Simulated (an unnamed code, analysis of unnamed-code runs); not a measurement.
# Charge state +1 of Te_Si in Si (Fd-3m)

How does the lattice of Si (Fd-3m) respond to Te_Si at charge +1, and which states lie at the filling edge? The model is a cell of 64 host atoms with 1 Si taken out and 1 Te put in.

Calculated with the unnamed code; plane-wave PAW DFT, PBE; relaxation and single points of a defect supercell at fixed charge in a uniform background.

Most raw output is cut from this account.

## Step 1: The starting structure

The cell holds 64 atoms: 63 Si and 1 Te. Its edges and angles: a = 10.940 Å, b = 10.940 Å, c = 10.940 Å, α = 90.0°, β = 90.0°, γ = 90.0°. It derives from Si (space group Fd-3m). Nearest the centre at fractional (0.500, 0.500, 0.500): Te57 at 0.00 Å, Si16 at 2.37 Å, Si38 at 2.37 Å, Si23 at 2.37 Å, Si61 at 2.37 Å, Si28 at 3.87 Å, Si19 at 3.87 Å, Si12 at 3.87 Å. The cell carries charge +1.

Coordinates:

```xyz
64
Lattice="10.9396 0.0000 0.0000 0.0000 10.9396 0.0000 0.0000 0.0000 10.9396" Properties=species:S:1:pos:R:3 pbc="T T T"
Si    0.0000    0.0000    0.0000
Si    0.0000    2.7349    2.7349
Si    2.7349    0.0000    2.7349
Si    2.7349    2.7349    0.0000
Si    1.3675    1.3675    1.3675
Si    1.3675    4.1024    4.1024
Si    4.1024    1.3675    4.1024
Si    4.1024    4.1024    1.3675
Si    0.0000    0.0000    5.4698
Si    0.0000    2.7349    8.2047
Si    2.7349    0.0000    8.2047
Si    2.7349    2.7349    5.4698
Si    1.3675    1.3675    6.8373
Si    1.3675    4.1024    9.5722
Si    4.1024    1.3675    9.5722
Si    4.1024    4.1024    6.8373
Si    0.0000    5.4698    0.0000
Si    0.0000    8.2047    2.7349
Si    2.7349    5.4698    2.7349
Si    2.7349    8.2047    0.0000
Si    1.3675    6.8373    1.3675
Si    1.3675    9.5722    4.1024
Si    4.1024    6.8373    4.1024
Si    4.1024    9.5722    1.3675
Si    0.0000    5.4698    5.4698
Si    0.0000    8.2047    8.2047
Si    2.7349    5.4698    8.2047
Si    2.7349    8.2047    5.4698
Si    1.3675    6.8373    6.8373
Si    1.3675    9.5722    9.5722
Si    4.1024    6.8373    9.5722
Si    4.1024    9.5722    6.8373
Si    5.4698    0.0000    0.0000
Si    5.4698    2.7349    2.7349
Si    8.2047    0.0000    2.7349
Si    8.2047    2.7349    0.0000
Si    6.8373    1.3675    1.3675
Si    6.8373    4.1024    4.1024
Si    9.5722    1.3675    4.1024
Si    9.5722    4.1024    1.3675
Si    5.4698    0.0000    5.4698
Si    5.4698    2.7349    8.2047
Si    8.2047    0.0000    8.2047
Si    8.2047    2.7349    5.4698
Si    6.8373    1.3675    6.8373
Si    6.8373    4.1024    9.5722
Si    9.5722    1.3675    9.5722
Si    9.5722    4.1024    6.8373
Si    5.4698    5.4698    0.0000
Si    5.4698    8.2047    2.7349
Si    8.2047    5.4698    2.7349
Si    8.2047    8.2047    0.0000
Si    6.8373    6.8373    1.3675
Si    6.8373    9.5722    4.1024
Si    9.5722    6.8373    4.1024
Si    9.5722    9.5722    1.3675
Te    5.4698    5.4698    5.4698
Si    5.4698    8.2047    8.2047
Si    8.2047    5.4698    8.2047
Si    8.2047    8.2047    5.4698
Si    6.8373    6.8373    6.8373
Si    6.8373    9.5722    9.5722
Si    9.5722    6.8373    9.5722
Si    9.5722    9.5722    6.8373
```

The host's dielectric constants go in as inputs: 12.98 for the electrons alone, 12.98 with the ions, from a response run on this crystal (DFPT, PBE) at that run's own cell.

The cell's shortest repeat is 10.9 Å.

The total moment is held at 1 μB.

## Step 2: Relaxation, PBE

Random displacements of about 0.05 Å break the site symmetry at the start, so that the relaxation can reach a distorted minimum if there is one. Forces are taken at the zone centre alone. The cell holds 1 electron fewer than the neutral one, with a uniform background that keeps it neutral on the whole. The electron count is odd, so at least one spin is unpaired; this run locks the moment at 1 μB.

Contents of qp1_M1.relax_smeared/input.yaml:

```yaml
crystal:
  lattice:
    - [5.46982097, 0.0, 0.0]
    - [0.0, 5.46982097, 0.0]
    - [0.0, 0.0, 5.46982097]
  atoms:
    - { symbol: Si, position: [0.0, 0.0, 0.0] }
    - { symbol: Si, position: [0.0, 0.5, 0.5] }
    - { symbol: Si, position: [0.5, 0.0, 0.5] }
    - { symbol: Si, position: [0.5, 0.5, 0.0] }
    - { symbol: Si, position: [0.25, 0.25, 0.25] }
    - { symbol: Si, position: [0.25, 0.75, 0.75] }
    - { symbol: Si, position: [0.75, 0.25, 0.75] }
    - { symbol: Si, position: [0.75, 0.75, 0.25] }
  supercell: [2, 2, 2]
  defects: [{ substitution: { at: 56, symbol: Te } }]
total_charge: 1
basis:
  ecutwfc: 420
  xc_grid: 2
hamiltonian:
  xc: pbe
kpoints:
  mp_grid: { grid: [1, 1, 1] }
magnetization:
  spin_polarized: true
  initial_magnetization: 1
  spin_locking: { lock_magnetization: hard }
scf:
  occupations: { method: fermi_dirac, width: 0.01 }
  max_iter: 80
output:
  forces: true
  charged_corrections: { epsilon: 12.98, static_epsilon: 12.98 }
relax:
  f_tol: 0.01
  max_steps: 80
  random_displacement: { amplitude: 0.05, seed: 2971 }
checkpoint:
  write: "../qp1_M1.relax_smeared.run"
  compress: false
  write_wavefunctions: true
  write_every: 100000
```

Launch:

```console
> dft run input.yaml --threads 4 --pin off --max-ram 8478MiB --backend cpu --events-out ev --progress --plain --runs-dir out
```

Run time: 67 s. Hardware: 4 threads of Arm Neoverse V2, shared host; peak memory 1.7 GiB.

The steps of the relaxation:

| step | energy less that of the first step (eV) | largest force component (eV/Å) |
| --- | --- | --- |
| 1 | 0.0000 | 2.5031 |
| 2 | -2.3422 | 0.6912 |
| 3 | -2.5960 | 0.0627 |
| 4 | -2.6002 | 0.0228 |
| 5 | -2.6007 | 0.0013 |

The atoms that moved most (Å, from the sites as typed, ahead of the random displacement, the mean shift of all atoms taken out):

| atom | dx | dy | dz | length |
| --- | --- | --- | --- | --- |
| Si38 | 0.179 | -0.179 | -0.179 | 0.310 |
| Si23 | -0.179 | 0.179 | -0.178 | 0.309 |
| Si61 | 0.178 | 0.178 | 0.179 | 0.309 |
| Si16 | -0.178 | -0.178 | 0.179 | 0.309 |
| Si42 | 0.021 | -0.037 | 0.037 | 0.056 |
| Si34 | -0.021 | -0.037 | -0.037 | 0.056 |
| Si28 | -0.037 | 0.037 | 0.021 | 0.056 |
| Si51 | 0.037 | 0.021 | -0.037 | 0.056 |

The largest force component ends at 0.0013 eV/Å, within the tolerance of 0.01 eV/Å. The energy fell by 2.60 eV, counted from the randomly displaced start.

Neighbours of Te57 at the end:

| atom | distance (Å) |
| --- | --- |
| Si16 | 2.678 |
| Si23 | 2.678 |
| Si38 | 2.678 |
| Si61 | 2.678 |
| Si34 | 3.919 |
| Si19 | 3.919 |
| Si12 | 3.919 |
| Si50 | 3.919 |
| Si44 | 3.919 |
| Si51 | 3.920 |
| Si28 | 3.920 |
| Si27 | 3.920 |
| Si42 | 3.920 |
| Si60 | 3.920 |
| Si59 | 3.920 |
| Si58 | 3.920 |

## Step 3: Single point on the relaxed structure

Defect states can disperse in a cell of this size, so the energy is taken again at a 2×2×2 shifted mesh, on the relaxed structure. This run also reports how far each state near the gap is spread, and the spin density at the nuclei.

The sampling is now a 2×2×2 shifted mesh.

Contents of qp1_M1.point/input.yaml:

```yaml
crystal:
  checkpoint: "../qp1_M1.relax_smeared.run"
  host: checkpoint
total_charge: 1
basis:
  ecutwfc: 420
  xc_grid: 2
hamiltonian:
  xc: pbe
kpoints:
  mp_grid: { grid: [2, 2, 2], shift: [0.5, 0.5, 0.5] }
magnetization:
  spin_polarized: true
  initial_magnetization: 1
  spin_locking: { lock_magnetization: hard }
scf:
  occupations: { method: fermi_dirac, width: 0.01 }
  max_iter: 80
output:
  forces: true
  eigenvalues: true
  charged_corrections:
    epsilon: 12.98
    static_epsilon: 12.98
    defect_position: [0.5, 0.5, 0.5]
  eigenstates: { localisation: true }
  populations: true
  efg: {}
checkpoint:
  read: "../qp1_M1.relax_smeared.run"
  write: "../qp1_M1.point.run"
  compress: false
  write_wavefunctions: false
  write_every: 100000
```

The job ended after 3.2 min (4 threads; peak memory 5.2 GiB).

Under PBE at a 2×2×2 shifted mesh the largest force component on this structure is 0.10 eV/Å, so it isn't at rest in these settings.

States next to the filling edge at the first k-point, on the run's own zero (eigenstates.tsv). The participation number counts the atoms that a state is spread over, of 64; bands count from 0.

| spin | band | energy (eV) | occupation | participation | largest share on | share |
| --- | --- | --- | --- | --- | --- | --- |
| down | 127 | 5.071 | 1.00 | 61.6 | Si8 | 0.02 |
| down | 128 | 5.382 | 1.00 | 52.9 | Si1 | 0.04 |
| down | 129 | 5.382 | 1.00 | 52.9 | Si1 | 0.04 |
| down | 130 | 5.410 | 1.00 | 53.3 | Si9 | 0.03 |
| down | 131 | 5.853 | 1.00 | 63.0 | Si33 | 0.02 |
| down | 132 | 5.853 | 1.00 | 63.0 | Si9 | 0.02 |
| down | 133 | 6.809 | 0.00 | 34.2 | Si16 | 0.07 |
| down | 134 | 7.119 | 0.00 | 62.9 | Si16 | 0.02 |
| down | 135 | 7.119 | 0.00 | 62.9 | Si38 | 0.02 |
| down | 136 | 7.380 | 0.00 | 51.8 | Si61 | 0.05 |
| down | 137 | 7.481 | 0.00 | 58.2 | Si16 | 0.04 |
| up | 128 | 5.374 | 1.00 | 52.7 | Si1 | 0.04 |
| up | 129 | 5.374 | 1.00 | 52.7 | Si1 | 0.04 |
| up | 130 | 5.403 | 1.00 | 53.4 | Si9 | 0.03 |
| up | 131 | 5.845 | 1.00 | 63.0 | Si33 | 0.02 |
| up | 132 | 5.845 | 1.00 | 63.0 | Si9 | 0.02 |
| up | 133 | 6.706 | 1.00 | 30.7 | Si38 | 0.08 |
| up | 134 | 7.099 | 0.00 | 62.4 | Te57 | 0.03 |
| up | 135 | 7.099 | 0.00 | 62.4 | Te57 | 0.03 |
| up | 136 | 7.325 | 0.00 | 48.8 | Si61 | 0.07 |
| up | 137 | 7.439 | 0.00 | 55.2 | Si38 | 0.05 |
| up | 138 | 7.439 | 0.00 | 55.2 | Te57 | 0.04 |

Under PBE at the first k-point of a 2×2×2 shifted mesh, the highest filled state is spin up, spread over 31 of 64 atoms, and the lowest empty one, 0.10 eV above it, is spin down, spread over 34 of 64 atoms.

Löwdin populations of the atoms near the centre, and their excess over far atoms of the same element, which can also hold differences between inequivalent host sites (the log counts sites from 0):

| atom | distance from the centre (Å) | electrons | excess |
| --- | --- | --- | --- |
| Te57 | 0.00 | 15.617 | - |
| Si16 | 2.67 | 3.933 | -0.018 |
| Si38 | 2.68 | 3.933 | -0.018 |
| Si23 | 2.68 | 3.933 | -0.018 |
| Si61 | 2.68 | 3.933 | -0.018 |
| Si12 | 3.92 | 3.952 | 0.001 |
| Si34 | 3.92 | 3.952 | 0.001 |
| Si42 | 3.92 | 3.952 | 0.001 |

The atoms' spheres hold 0.28 of the 1 μB, none over 0.04 μB.

Contact couplings A = (2/3) μ0 ge μB gN μN ρs / (2S h), for each element's most abundant magnetic isotope:

| atom | isotope | distance from the centre (Å) | contact spin density (e/Å³) | A (MHz) |
| --- | --- | --- | --- | --- |
| Te57 | 125Te | 0.00 | 12.9 | -2710.6 |
| Si17 | 29Si | 7.73 | 0.422 | -55.6 |
| Si33 | 29Si | 7.73 | 0.422 | -55.6 |
| Si9 | 29Si | 7.73 | 0.422 | -55.6 |
| Si38 | 29Si | 2.68 | 0.221 | -29.1 |
| Si61 | 29Si | 2.68 | 0.221 | -29.1 |
| Si16 | 29Si | 2.67 | 0.221 | -29.1 |
| Si23 | 29Si | 2.68 | 0.221 | -29.1 |
| Si41 | 29Si | 5.47 | 0.136 | -17.9 |
| Si49 | 29Si | 5.47 | 0.136 | -17.9 |

## Step 4: One more run at this charge

The first relaxation is repeated from another random start, with a change in its input.

Contents of qp1_M1.try0/input.yaml:

```yaml
crystal:
  lattice:
    - [5.46982097, 0.0, 0.0]
    - [0.0, 5.46982097, 0.0]
    - [0.0, 0.0, 5.46982097]
  atoms:
    - { symbol: Si, position: [0.0, 0.0, 0.0] }
    - { symbol: Si, position: [0.0, 0.5, 0.5] }
    - { symbol: Si, position: [0.5, 0.0, 0.5] }
    - { symbol: Si, position: [0.5, 0.5, 0.0] }
    - { symbol: Si, position: [0.25, 0.25, 0.25] }
    - { symbol: Si, position: [0.25, 0.75, 0.75] }
    - { symbol: Si, position: [0.75, 0.25, 0.75] }
    - { symbol: Si, position: [0.75, 0.75, 0.25] }
  supercell: [2, 2, 2]
  defects: [{ substitution: { at: 56, symbol: Te } }]
total_charge: 1
basis:
  ecutwfc: 420
  xc_grid: 2
hamiltonian:
  xc: pbe
kpoints:
  mp_grid: { grid: [1, 1, 1] }
magnetization:
  spin_polarized: true
  initial_magnetization: 1
scf:
  occupations: { method: fermi_dirac, width: 0.01 }
  max_iter: 80
output:
  forces: true
  charged_corrections:
    epsilon: 12.98
    static_epsilon: 12.98
    defect_position: [0.5, 0.5, 0.5]
relax:
  f_tol: 0.01
  max_steps: 40
  random_displacement: { amplitude: 0.05, seed: 3070 }
```

Wall time 96 s (4 threads); peak memory 1.7 GiB.

The change under test: free moment. Keys that steer the run, such as step limits, occupations and the start, can differ too, as the input shows.

The steps of the relaxation:

| step | energy less that of the first step (eV) | largest force component (eV/Å) |
| --- | --- | --- |
| 1 | 0.0000 | 2.6220 |
| 2 | -2.2935 | 0.9254 |
| 3 | -2.6068 | 0.0832 |
| 4 | -2.6127 | 0.0205 |
| 5 | -2.6137 | 0.0017 |

The atoms that moved most (Å, from the sites as typed, ahead of the random displacement, the mean shift of all atoms taken out):

| atom | dx | dy | dz | length |
| --- | --- | --- | --- | --- |
| Si23 | -0.179 | 0.179 | -0.179 | 0.310 |
| Si16 | -0.179 | -0.179 | 0.179 | 0.310 |
| Si38 | 0.178 | -0.179 | -0.178 | 0.309 |
| Si61 | 0.179 | 0.178 | 0.178 | 0.309 |
| Si50 | 0.021 | 0.037 | -0.037 | 0.056 |
| Si27 | -0.037 | 0.021 | 0.037 | 0.056 |
| Si44 | 0.037 | -0.037 | 0.021 | 0.056 |
| Si12 | -0.037 | -0.037 | -0.021 | 0.056 |

With the change (free moment) the relaxation ends 0.000 eV below the first, level with it.

From the caveats of place-levels on the PBE run of this state at a 2×2×2 shifted mesh, each cut to its opening words:

- charge +1 (1 μB): how wide its charge is, is not read beside other atoms or cores, and a band state would take no correction

The relaxation ends 41 meV an atom lower than the displaced start, with a largest force component of 0.0017 eV/Å.

## Step 5: Summary of results

| Item | Value |
| --- | --- |
| charge | +1 |
| total moment | 1.00 μB, locked in the input |
| energy gained in the first finished relaxation of this state as set up | 2.60 eV, from the randomly displaced start |
| largest displacement from the ideal sites | 0.31 Å |
| neighbours of Te57 | Si 2.68, Si 2.68, Si 2.68, Si 2.68, Si 3.92, Si 3.92, Si 3.92, Si 3.92, Si 3.92, Si 3.92, Si 3.92, Si 3.92, Si 3.92, Si 3.92 Å |
| move of Te57 off its site | 0.00 Å |
| highest filled state at the first k-point | spin up, spread over 31 of 64 atoms |
| lowest empty state at the first k-point | 0.10 eV above it, spin down, spread over 34 of 64 atoms |

In words: At charge +1 the cell relaxes by 2.60 eV from its start (a figure that depends in part on that start) in its first finished relaxation; after the last one (PBE) atoms stand up to 0.31 Å from the ideal sites; at the first k-point the highest filled state is spread over 31 of 64 atoms and the lowest empty one lies 0.10 eV above it. place-levels (PBE) holds charge +1 at 1 μB, and puts (+1/0) at 0.49 eV above the valence top, with a gap of 0.61 eV. The energy fell by 2.601 eV from the randomly displaced start; against the sites as typed, Si38 ends farthest off, by 0.31 Å, once the mean shift is taken out. Against a neutral run at the same places, place-levels reads the difference in charge as wide (3.20 Å where it is widest against the cell, wide from 1.89 Å); the carrier so read can be that of either run. Under PBE the spin or a carrier reads as spread out; as far as it is, those hyperfine couplings shrink as the cell grows and aren't those of a centre alone. With the change (free moment) the relaxation ends 0.000 eV below the first, level with it. What this leaves open: PBE makes the gap too small and tends to spread out bound carriers; spin–orbit coupling, which can matter with heavy atoms, is left out; force components of up to 0.10 eV/Å remain in a run at the final settings.

[Logs are printed without paths, hosts, clocks, repeated set-up lines and the standing remarks that a program may print on its own settings, such as how far it seeks lower states.]

[Hosts, paths, dates, database ids (printed as entryN), source tags and the programs' standing remarks are cut or masked in the printed files.]

[A defect's name tells the site on which it was built; relaxed atoms can leave that site.]

[For some hosts the program warned that the k-mesh of the response run may be too coarse for force constants and the static dielectric constant; such warnings are not shown here.]
